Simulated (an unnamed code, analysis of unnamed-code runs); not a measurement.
# Reproducing a measured local vibrational mode: Li vacancy with H in LiTaO3, part 2 of 2

How near does this set-up come to the measured local vibrational mode? Subject: Li vacancy with H in LiTaO3. Set-up: PBE, 80-site cell, measured lattice, 420 eV, k: the single point 1/4 1/4 1/4. The model is a cell of 80 host atoms with 1 Li taken out and 1 H put in. The frequencies come from force constants among the defect atom and its neighbours, with the masses of the isotopes named. The measured lattice removes the functional's error in the volume.

unnamed code; PBE, 80-site cell, measured lattice, 420 eV, k: the single point 1/4 1/4 1/4.

So far: Starting point; Relaxation, charge 0.

### Step 2. Relaxation, charge 0 (continued)

Level of this step: plane-wave PAW DFT, PBE; relaxation of all atoms of a defect supercell (unnamed code).

Relaxation path:

```
step  energy less that of the first step (eV)  largest force component (eV/Å)
   1                                   0.0000                          3.3812
   2                                  -0.8404                          0.9524
   3                                  -0.9300                          0.6024
   4                                  -0.9791                          0.2366
   5                                  -0.9971                          0.2264
   6                                  -1.0028                          0.1420
   7                                  -1.0038                          0.0923
   8                                  -1.0058                          0.0236
   9                                  -1.0059                          0.0212
  10                                  -1.0061                          0.0061
```

The atoms that moved most (Å, from the sites as typed, ahead of the random displacement):

```
atom      dx      dy      dz  length
 H80   0.110   0.078   0.230   0.267
Ta13   0.072  -0.123   0.078   0.162
Li62  -0.012   0.003   0.101   0.102
 O37   0.060   0.074   0.010   0.095
 Li1  -0.016  -0.088   0.009   0.090
Ta34  -0.043   0.025  -0.052   0.072
 O68   0.024   0.022  -0.061   0.069
 O35   0.052   0.038   0.023   0.068
```

Neighbours of the ideal centre at the end:

```
atom  distance (Å)
 H80         1.030
 O37         1.932
 O56         2.104
 O65         2.118
 O60         2.322
 O39         2.331
 O68         2.351
 Ta3         2.958
Ta54         3.013
```

Neighbours of the added atoms: H80: O37 0.98, O56 2.48, O65 2.57 Å.

Read from the output:

* free energy: -189334.6712 eV

The relaxation ends 13 meV an atom lower than the displaced start, with a largest force component of 0.0061 eV/Å.

### Step 3. Local vibrational modes

A local mode lives on the defect and the atoms next to it, so only the sites listed in the input are displaced, which costs far fewer SCF runs than the whole cell would.

This step: plane-wave PAW DFT, PBE; finite-displacement force constants among the atoms nearest to a defect, the others at rest.

File modes/input.yaml:

```yaml
crystal:
  lattice:
    - [5.15399998, 2.97566324, 9.18866661]
    - [-5.15399998, 2.97566324, 9.18866661]
    - [0.0, -5.95132659, 9.18866658]
  atoms:
    - { symbol: Li, position: [0.352594312, 0.355739231, 0.368918437] }
    - { symbol: Li, position: [0.11305994, 0.106979904, 0.104428734] }
    - { symbol: Ta, position: [0.500033908, 0.500335909, 0.500857207] }
[... 30 atom lines left out ...]
    - { symbol: Ta, position: [0.245183583, 0.753615837, 0.74515298] }
[... 1 atom line left out ...]
    - { symbol: O, position: [0.315733876, 0.942243392, 0.635098031] }
    - { symbol: O, position: [0.452848318, 0.635924765, 0.808118834] }
[... 1 atom line left out ...]
    - { symbol: O, position: [0.38063095, 0.695102459, 0.564766786] }
[... 14 atom lines left out ...]
    - { symbol: Ta, position: [0.746600326, 0.253919167, 0.747325103] }
[... 1 atom line left out ...]
    - { symbol: O, position: [0.82002151, 0.43632107, 0.641724564] }
[... 3 atom lines left out ...]
    - { symbol: O, position: [0.562705018, 0.382935417, 0.694820629] }
[... 3 atom lines left out ...]
    - { symbol: Ta, position: [0.746749308, 0.746216672, 0.255439524] }
    - { symbol: O, position: [0.639208929, 0.82230532, 0.436106538] }
[... 2 atom lines left out ...]
    - { symbol: O, position: [0.693925167, 0.562862914, 0.382418547] }
[... 11 atom lines left out ...]
    - { symbol: H, position: [0.548036454, 0.626118803, 0.714447364] }
basis:
  ecutwfc: 420
  xc_grid: 2
hamiltonian:
  xc: pbe
kpoints:
  mp_grid: { grid: [1, 1, 1], shift: [0.25, 0.25, 0.25] }
scf:
  occupations: { method: fermi_dirac, width: 0.01 }
  max_iter: 120
output: {}
checkpoint:
  read: "../relax.run"
phonons:
  supercell: [1, 1, 1]
  displaced_sites: [12, 36, 55, 64, 79]
```

Run with:

```sh
$ dft run input.yaml --threads 4 --pin off --max-ram 7536MiB --backend cpu --events-out ev --progress --plain --runs-dir out
```

Numbers of over 12 decimals in the logs are rounded to 6 here.

Output:

```text
[...]
Crystal: 80 atoms, lattice volume = 845.536 Å³
Basis set: ecut = 420 eV, 16489 PW (Γ), exchange–correlation on 150×150×150 points (8 copies of the dense FFT grid, shifted against one another)
Bands: 351, of which v1, the nominal top of the filled ones, is band 271 counted from 1 (270 counted from 0)
Symmetry: 1 space group operations
k-points: 1
[...]
iter 1 solved again at ethr=1.01e-11 eV; its pass at ethr=3.10e-3 eV (dr2=5.50e-8 eV) is discarded
[...]
SCF iter   5: F=-189334.671158 eV  HF=-189334.671158 eV  |F-HF|=5.82e-11  |Δ(HF+E_count)|=  2.91e-11  Δρ=7.82e-8  dr2=4.52e-11  ethr=1.00e-12  ⟨swp⟩=3.0  Hψ=1170  notcnv=0
SCF 1 converged in 5 iterations: F = -189334.671158 eV  dr2 = 4.52e-11
[...]
SCF 2 converged in 9 iterations: F = -189334.671086 eV  dr2 = 3.19e-12
[...]
symmetry images taken by strict's conditions (phonons.symmetry_images: auto; settled by no image being taken that strict refuses)
  force constants formed among 5 of 80 sites (Ta 12, O 36, O 55, O 64, H 79); the other 75 at rest. The modes move the named sites alone.
  the frequencies, the zero-point energy and the sums are of the block with the acoustic sum rule laid on its rows. Row sums over every site: 1.8e-4 eV/Å² at the most
  transpose residual: 4.6e-4 eV/Å²
  largest component of a force at the reference: 6.1e-3 eV/Å on a named site, 5.3e-3 eV/Å on a site at rest
  frequencies among the named sites at Γ of the cell (cm⁻¹): 189.30 211.52 221.69 250.69 294.54 299.97 346.01 366.53 371.46 505.41 519.25 707.90 712.37 948.00 3574.16
  unstable modes among the named sites: 0
  frequencies as built, with no sum rule (cm⁻¹): 189.30 211.52 221.69 250.69 294.54 299.96 346.01 366.53 371.46 505.40 519.24 707.90 712.37 947.97 3574.16
  zero-point energy: 0.590090 eV/cell   skipped modes (ω ≤ 0): 0
  not written: the harmonic force-constant file, the file of eigenvectors (these modes' are written with the force constants), the density of states and the dispersion, which are of every site
[key lines of the parts left out:]
SCF converged after 5 iterations
Free energy (F): -189334.671158 eV
Fermi energy:    9.614364 eV
```

Run time: 9.3 min. Hardware: 4 threads of Arm Neoverse V1, shared host; peak memory 1.9 GiB; 35 min of CPU time.

This step gave:

```
free energy : -189334.6712 eV
```

The modes with the largest weight on the probed atoms (the light atom of a pair), for the masses of each isotope. Modes of the displaced atoms (local only where they lie over the host's phonons):

```
isotopes  mode (cm⁻¹)  share of the defect atoms
       H         3574                      0.942
       H        948.1                       0.92
       H        519.3                      0.841
       D         2601                      0.889
       D        699.5                      0.359
       D        400.5                      0.562
```

### Step 4. What came out

| Item | Value |
| --- | --- |
| distance from the defect atom to its nearest neighbour | 0.978 Å |
| O-H stretch, 1H | 3574 cm⁻¹ |
| time of the whole chain | 12 min on 4 threads |

O-H stretch, 1H: computed 3574 cm⁻¹, measured 3475 cm⁻¹; 99 cm⁻¹ (3 %) above the measurement. The computed value is harmonic, while the measured line is the anharmonic fundamental, which for X–H stretches usually lies a few per cent lower. Only the named neighbours move, so modes near the host's band are approximate.

[Logs are printed without paths, hosts, clocks, repeated set-up lines and the standing remarks that a program may print on its own settings, such as how far it seeks lower states.]

[Hosts, paths, dates, database ids (printed as entryN), source tags and the programs' standing remarks are cut or masked in the printed files.]

[For some hosts the program warned that the k-mesh of the response run may be too coarse for force constants and the static dielectric constant; such warnings are not shown here.]
